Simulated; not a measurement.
# Simulated XPS, UPS and emission spectra of PrGa3Cu, part 2 of 2

Aim: the valence spectrum of PrGa3Cu from He I to hard X-rays, and which orbitals make each feature.

DFT, PBE, plane-wave PAW, default files, scalar-relativistic.

So far. Step 2 (The base run): At the Fermi level the DOS is 10.26 states/eV a cell, and on the broadened curves Pr 4f holds 84 % of the total there.

In doubt: a part-filled 4f shell, where there is one, can sit in one of many states, so energies may not be the lowest and differences between runs may mislead; derivatives with an open 4f shell can jump between states, which bears on forces and vibrations.

## Step 4: Antiparallel moments

This step: DFT, PBE, plane-wave PAW, default files, scalar-relativistic.

The spectrum can hang on the magnetic order, so an antiparallel start is tried.

The input, input.yaml:

```yaml
crystal:
  lattice:
    - [-2.1045, 2.1045, 5.24425]
    - [2.1045, -2.1045, 5.24425]
    - [2.1045, 2.1045, -5.24425]
  atoms:
    - { symbol: Pr, position: [0.1486, 0.1486, 0.0], spin: 2.0 }
    - { symbol: Ga, position: [0.7444, 0.7444, 0.0] }
    - { symbol: Ga, position: [0.39842, 0.89842, 0.5] }
    - { symbol: Ga, position: [0.89842, 0.39842, 0.5] }
    - { symbol: Cu, position: [0.51808, 0.51808, 0.0], spin: -0.6 }
magnetization:
  spin_polarized: true
kpoints:
  mp_grid: { grid: [12, 12, 12] }
  band_path:
    path:
      - [[0.0, 0.0, 0.0], [0.0, 0.0, 0.5], [0.25, 0.25, 0.25], [0.0, 0.5, 0.0], [0.0, 0.0, 0.0], [0.5, 0.5, -0.5], [0.29026, 0.70974, -0.29026]]
      - [[-0.29026, 0.29026, 0.29026], [0.0, 0.0, 0.0]]
      - [[0.0, 0.0, 0.5], [-0.08052, 0.08052, 0.5]]
      - [[0.5, 0.5, -0.08052], [0.5, 0.5, -0.5]]
    npoints: 10
scf:
  occupations: { method: fermi_dirac, width: 0.05 }
  n_extra_bands: 14
hamiltonian:
  xc: pbe
  pseudopotentials: { kind: paw }
output:
  forces: true
  stress: true
  dos:
    projected: true
    de: 0.05
    e_range: [-30, 12]
    nscf_kmesh: { grid: [20, 20, 20] }
  fatbands: true
```

Started as:

```console
$ dft run input.yaml --threads 4 --pin off --max-ram 8192MiB --backend cpu --events-out ev --progress --plain --runs-dir out
```

Elapsed: 9.6 min, on 4 threads of Arm Neoverse V2, shared host; peak memory 4.2 GiB.

This step gave:

* free energy: -24911.2761 eV
* site moments: 2.124, -0.003645, -0.004527, -0.004527, -0.002173 μB

The electronic bands at the labelled points (eV, zero at the Fermi level; # counts the bands kept):

```csv
point,up #12,up #13,up #14,up #15,down #10,down #11,down #12,down #13
Γ,-0.17,-0.06,-0.03,0.07,-1.48,-1.45,0.27,1.06
halfway,-0.96,-0.09,-0.05,0.01,-1.32,-0.92,-0.83,1.39
X,-1.40,-0.11,-0.11,-0.08,-2.35,-1.80,-1.30,1.44
halfway,-1.48,-0.12,-0.11,-0.08,-2.25,-1.73,-1.37,1.40
P,-1.66,-0.12,-0.10,-0.08,-2.12,-1.55,-1.55,1.10
halfway,-0.98,-0.10,-0.06,-0.03,-1.77,-1.45,-0.84,1.24
N,-0.11,-0.07,0.04,0.33,-0.86,0.16,0.64,0.83
halfway,-0.17,-0.06,0.01,0.26,-1.04,-0.86,0.54,0.58
Γ,-0.17,-0.06,-0.03,0.07,-1.48,-1.45,0.27,1.06
halfway,-0.04,-0.03,-0.01,0.35,-1.47,-1.20,0.77,1.20
M,0.05,0.15,0.21,0.48,-1.44,0.39,1.23,1.25
halfway,-0.09,-0.03,0.14,0.41,-0.32,0.22,0.61,1.31
S,-0.17,-0.08,0.04,0.41,-1.04,-0.50,0.66,1.12
jump to S0,-0.17,-0.08,0.04,0.41,-1.04,-0.50,0.66,1.12
halfway,-0.19,-0.06,0.02,0.12,-1.40,-0.79,0.20,0.82
Γ,-0.17,-0.06,-0.03,0.07,-1.48,-1.45,0.27,1.06
jump to X,-1.40,-0.11,-0.11,-0.08,-2.35,-1.80,-1.30,1.44
halfway,-1.42,-0.11,-0.11,-0.08,-2.37,-1.76,-1.31,1.44
R,-1.41,-0.11,-0.10,-0.08,-2.42,-1.65,-1.31,1.43
jump to G,-1.42,-0.09,-0.06,0.00,-2.42,-1.65,-1.31,1.37
halfway,-0.15,-0.07,0.12,0.53,-0.25,0.14,0.71,1.19
M,0.05,0.15,0.21,0.48,-1.44,0.39,1.23,1.25
```

Of the projections kept (Pr s, Pr d, Pr f, Ga s, Ga p, Cu s, Cu d, not projected), the largest for each band there; the rest of the weight can lie on other orbitals:

| point | up #12 | up #13 | up #14 | up #15 | down #10 | down #11 | down #12 | down #13 |
| --- | --- | --- | --- | --- | --- | --- | --- | --- |
| Γ | Pr f 0.95 | Pr f 1.00 | Pr f 0.98 | Pr d 0.55 | Ga p 0.56 | Ga s 0.56 | Pr d 0.58 | Pr f 0.76 |
| X | Ga p 0.87 | Pr f 0.96 | Pr f 0.99 | Pr f 0.99 | Ga p 0.43 | Pr d 0.48 | Ga p 0.88 | Pr f 0.95 |
| P | Ga p 0.65 | Pr f 0.91 | Pr f 0.98 | Pr f 0.99 | Ga p 0.60 | Ga p 0.67 | Ga p 0.67 | Pr f 0.41 |
| N | Pr f 0.87 | Pr f 0.91 | Pr f 0.70 | Pr d 0.45 | Ga p 0.55 | Ga p 0.43 | Pr d 0.37 | Ga p 0.53 |
| Γ | Pr f 0.95 | Pr f 1.00 | Pr f 0.98 | Pr d 0.55 | Ga p 0.56 | Ga s 0.56 | Pr d 0.58 | Pr f 0.76 |
| M | Pr f 0.93 | Pr f 0.87 | Pr d 0.54 | Pr f 0.94 | Ga p 0.84 | Pr d 0.53 | Pr f 0.90 | Pr f 0.71 |

Simulated valence spectra by photon energy, shown to 13 eV, since a deeper line would dwarf them at some energies; the 100 % can be that line's tail at the edge; this run's widths, added to any smearing of the DOS itself: Gaussian 0.15 eV, Lorentzian 0.05 eV plus 0.03 an eV of depth. The intensity by binding energy, zero at the Fermi level; values in % of the maximum within 13 eV:

| binding energy (eV) | 21.2 eV | 150 eV | 1486.7 eV | 5414.7 eV | 5950 eV |
| --- | --- | --- | --- | --- | --- |
| -1.0 | 0.584 | 0.445 | 0.569 | 1.34 | 1.48 |
| -0.5 | 1.36 | 0.970 | 1.19 | 2.21 | 2.38 |
| 0.0 | 67.3 | 61.5 | 68.5 | 67.2 | 67.0 |
| 0.5 | 42.6 | 8.19 | 15.8 | 45.9 | 50.1 |
| 1.0 | 46.7 | 5.31 | 14.2 | 53.2 | 58.6 |
| 1.5 | 45.2 | 5.75 | 14.7 | 57.2 | 63.4 |
| 2.0 | 24.9 | 6.23 | 11.2 | 44.2 | 49.7 |
| 2.5 | 22.8 | 11.0 | 14.0 | 46.9 | 52.6 |
| 3.0 | 35.6 | 36.8 | 32.8 | 62.4 | 67.7 |
| 3.5 | 70.8 | 95.4 | 76.4 | 94.1 | 97.0 |
| 4.0 | 20.5 | 20.6 | 18.6 | 35.2 | 38.0 |
| 4.5 | 9.42 | 6.57 | 8.64 | 37.6 | 43.2 |
| 5.0 | 13.7 | 6.06 | 12.5 | 81.1 | 94.7 |
| 5.5 | 11.3 | 3.45 | 9.53 | 69.1 | 80.8 |
| 6.0 | 9.70 | 2.38 | 8.00 | 60.8 | 71.2 |
| 6.5 | 11.9 | 2.25 | 9.34 | 74.1 | 86.8 |
| 7.0 | 7.63 | 1.59 | 6.37 | 49.5 | 58.0 |
| 7.5 | 5.58 | 1.33 | 5.01 | 38.1 | 44.5 |
| 8.0 | 5.42 | 1.40 | 5.41 | 42.2 | 49.5 |
| 8.5 | 5.81 | 1.56 | 6.49 | 52.8 | 61.9 |
| 9.0 | 4.12 | 1.55 | 5.97 | 48.5 | 57.0 |
| 9.5 | 2.35 | 1.59 | 5.21 | 41.0 | 48.3 |
| 10.0 | 0.887 | 1.61 | 3.57 | 22.2 | 25.9 |
| 10.5 | 0.331 | 1.81 | 2.68 | 8.86 | 10.1 |
| 11.0 | 0.204 | 2.28 | 3.05 | 7.24 | 8.03 |
| 11.5 | - | 3.03 | 3.90 | 7.81 | 8.52 |
| 12.0 | - | 4.25 | 5.35 | 9.42 | 10.1 |
| 12.5 | - | 6.44 | 7.96 | 12.5 | 13.2 |

Maxima picked by a test of local sharpness, so broad peaks and shoulders can be missing; peaks within 0.45 eV of a curve's cut are left out. Valence peaks, by row, the first 40 of 43 rows:

| photon energy (eV) | binding energy (eV) | height (% of the maximum within 13 eV) | main shell | its share (%) |
| --- | --- | --- | --- | --- |
| 21.2 | 8.3 | 6.409 | Pr 5d | 55.29 |
| 21.2 | 6.4 | 12.6 | Pr 5d | 61.68 |
| 21.2 | 5.2 | 14.02 | Pr 5d | 54.82 |
| 21.2 | 3.55 | 70.96 | Cu 3d | 71.1 |
| 21.2 | 3.4 | 71.52 | Cu 3d | 75.29 |
| 21.2 | 1.3 | 51.6 | Pr 5d | 58.81 |
| 21.2 | 0.1 | 100 | Pr 4f | 73.3 |
| 150 | 14.65 | 382.5 | Ga 3d | 99.91 |
| 150 | 4.75 | 7.422 | Cu 3d | 83.4 |
| 150 | 3.35 | 100 | Cu 3d | 98.75 |
| 150 | 1.35 | 6.065 | Cu 3d | 60.36 |
| 150 | 0.1 | 89.4 | Pr 4f | 98.07 |
| 1487 | 17.9 | 71.25 | Pr 5p | 94.48 |
| 1487 | 17.2 | 74.7 | Pr 5p | 91.84 |
| 1487 | 14.65 | 445.9 | Ga 3d | 99.51 |
| 1487 | 8.35 | 6.703 | Ga 4s | 58.74 |
| 1487 | 6.4 | 9.749 | Ga 4s | 53.3 |
| 1487 | 4.85 | 12.83 | Ga 4s | 42.84 |
| 1487 | 3.35 | 79.43 | Cu 3d | 92.29 |
| 1487 | 1.35 | 16.23 | Ga 4p | 32.78 |
| 1487 | 0.1 | 100 | Pr 4f | 93.25 |
| 5415 | 17.9 | 747 | Pr 5p | 99.13 |
| 5415 | 17.2 | 763.6 | Pr 5p | 98.84 |
| 5415 | 14.65 | 436.8 | Ga 3d | 95.45 |
| 5415 | 8.35 | 54.48 | Ga 4s | 81.76 |
| 5415 | 6.4 | 77.18 | Ga 4s | 76.15 |
| 5415 | 5.2 | 84.22 | Ga 4s | 80.67 |
| 5415 | 3.55 | 94.32 | Cu 3d | 62.29 |
| 5415 | 3.35 | 95.77 | Cu 3d | 65.55 |
| 5415 | 2.3 | 49.44 | Ga 4s | 43.34 |
| 5415 | 1.35 | 62.85 | Ga 4p | 35.09 |
| 5415 | 0.1 | 100 | Pr 4f | 71.18 |
| 5950 | 17.9 | 871.9 | Pr 5p | 99.21 |
| 5950 | 17.2 | 890.9 | Pr 5p | 98.95 |
| 5950 | 14.65 | 431.6 | Ga 3d | 94.63 |
| 5950 | 8.35 | 63.94 | Ga 4s | 82.79 |
| 5950 | 6.4 | 90.38 | Ga 4s | 77.29 |
| 5950 | 5.2 | 98.43 | Ga 4s | 82.04 |
| 5950 | 3.55 | 97.37 | Cu 3d | 58.75 |
| 5950 | 3.35 | 98.58 | Cu 3d | 61.99 |

Spectra as before, but with a recipe of its own (widths, and in some runs the light), which changes peak heights and what is resolved: Gaussian 0.15 eV, Lorentzian 0.05 eV plus 0.03 times the binding energy, linear light, analyser at 0°, Fermi edge at 20 K; some photon energies differ too.

The two runs compared:

```
                               quantity  this run  base run  difference
DOS at the Fermi level (states/eV/cell)    10.260    10.259      8.0e-4
```

No antiparallel state was reached: this cell holds a single atom with a sizeable moment, so it can't carry such an order.

## Step 5: With a Hubbard U

This step: DFT, PBE+U, plane-wave PAW, default files, scalar-relativistic.

Semilocal functionals spread d and f electrons too much; a Hubbard U localises them.

Changes to input.yaml since step 4:

```diff
@@ -10,3 +10,3 @@
     - { symbol: Ga, position: [0.89842, 0.39842, 0.5] }
-    - { symbol: Cu, position: [0.51808, 0.51808, 0.0], spin: -0.6 }
+    - { symbol: Cu, position: [0.51808, 0.51808, 0.0], spin: 0.6 }
 magnetization:
@@ -28,2 +28,3 @@
   pseudopotentials: { kind: paw }
+  hubbard: [{ species: Pr, l: f, u_eff: 6 }, { species: Cu, l: d, u_eff: 6 }]
 output:
```

Wall time 17 min (4 threads); peak memory 6.6 GiB.

The run was cut off at its time limit.

## Step 6: With LDA

This step: DFT, LDA, plane-wave PAW, default files, scalar-relativistic.

The run is repeated with LDA on the same cell, to see how much the levels hang on the functional.

Changes to input.yaml since step 5:

```diff
@@ -26,5 +26,4 @@
 hamiltonian:
-  xc: pbe
+  xc: lda
   pseudopotentials: { kind: paw }
-  hubbard: [{ species: Pr, l: f, u_eff: 6 }, { species: Cu, l: d, u_eff: 6 }]
 output:
```

Run time: 39 s. Hardware: 4 threads; peak memory 1.2 GiB.

Residual by cycle:

cycle, log10 residual and a bar from the least value:
```
        1        2.3 ##############################
        2        1.4 ########################
        3        0.8 ####################
        4        0.0 ##############
        5       -0.2 #############
        6       -0.4 ############
        7       -1.5 #####
        8       -2.1
```

The run was cut off at its time limit.

After 8 cycles the residual stands at 0.0072.

The program's message: “Error: SIGTERM received: cancelled by the caller after 8 completed SCF iterations”

## Step 7: Outcome

* least gap on the mesh and the path: under 0.05 eV or none
* strongest listed peak within 13 eV of the zero, at 1486.7 eV: 3.5 eV binding, mostly Cu 3d
* strongest listed peak within 13 eV of the zero, at 21.2 eV: 3.5 eV binding, mostly Cu 3d
* Pr 4f centre of the filled part: -0.37 eV (2.7 states an atom)
* Cu 3d centre of the filled part: -3.43 eV (9.7 states an atom)
* PBE (11 min on 4 threads): no clear gap, highest Al Kα peak within 13 eV at 3.5 eV (Cu 3d)
* antiparallel start, ending at a net 2.2 μB (9.6 min on 4 threads): no clear gap, highest Al Kα peak within 13 eV at 0.1 eV (Pr 4f)

What this shows: PrGa3Cu is without a gap at the base level, and its valence spectrum changes with photon energy as the shells' cross sections do. At 21.2 eV the valence spectrum has its highest listed peaks within 10.8 eV at 0.2 eV (mixed, Pr 4f leading), 1.2 eV (Pr 5d) and 3.5 eV (Cu 3d). At 1486.7 eV the valence spectrum has its highest listed peaks within 13 eV at 0.1 eV (Pr 4f) and 3.5 eV (Cu 3d), and the deeper Ga 3d line at 14.7 eV is higher still (without the spin–orbit splitting that a measurement shows). The shell named is the one with most of the intensity, cross sections included, not always the one with most states there. In the main run, from 1486.7 eV towards hard X-rays the Ga 4s share grows by 12 points, as its cross section falls more slowly with photon energy than those of the shells it gains on. At 21.2 eV the area is led by Cu 3d (42 %), at 9251.7 eV by Pr 5p (63 %), a shell that the model's window at 21.2 eV leaves out. These are Kohn–Sham levels; self-energy shifts and satellites are missing. Semilocal functionals underbind filled localised shells, so the Ga 3d and Cu 3d peak should lie deeper in a measurement, and spin–orbit coupling splits d and f lines of heavy atoms. Each run has its own recipe for the spectra (widths, photon energies, in some runs the light), so peak heights and places can differ between runs for that reason too. The state is magnetic, reached from one typed start. Band theory can't give the multiplets or the screened and unscreened peaks that open f shells show in photoemission, so the f part is a rough guide. Spin–orbit coupling is left out, which matters for the heavy atoms here.

[Logs are printed without paths, hosts, clocks, repeated set-up lines and the standing remarks that a program may print on its own settings, such as how far it seeks lower states.]

[Hosts, paths, dates, database ids (printed as entryN), source tags and the programs' standing remarks are cut or masked in the printed files.]

[Maps of the electrostatic potential energy from the program leave out the sawtooth potential of an applied field or a dipole correction, so their vacuum need not be flat; work functions include it.]

[Peak lists hold at most the 14 tallest peaks of each spectrum; further lines can be left out.]
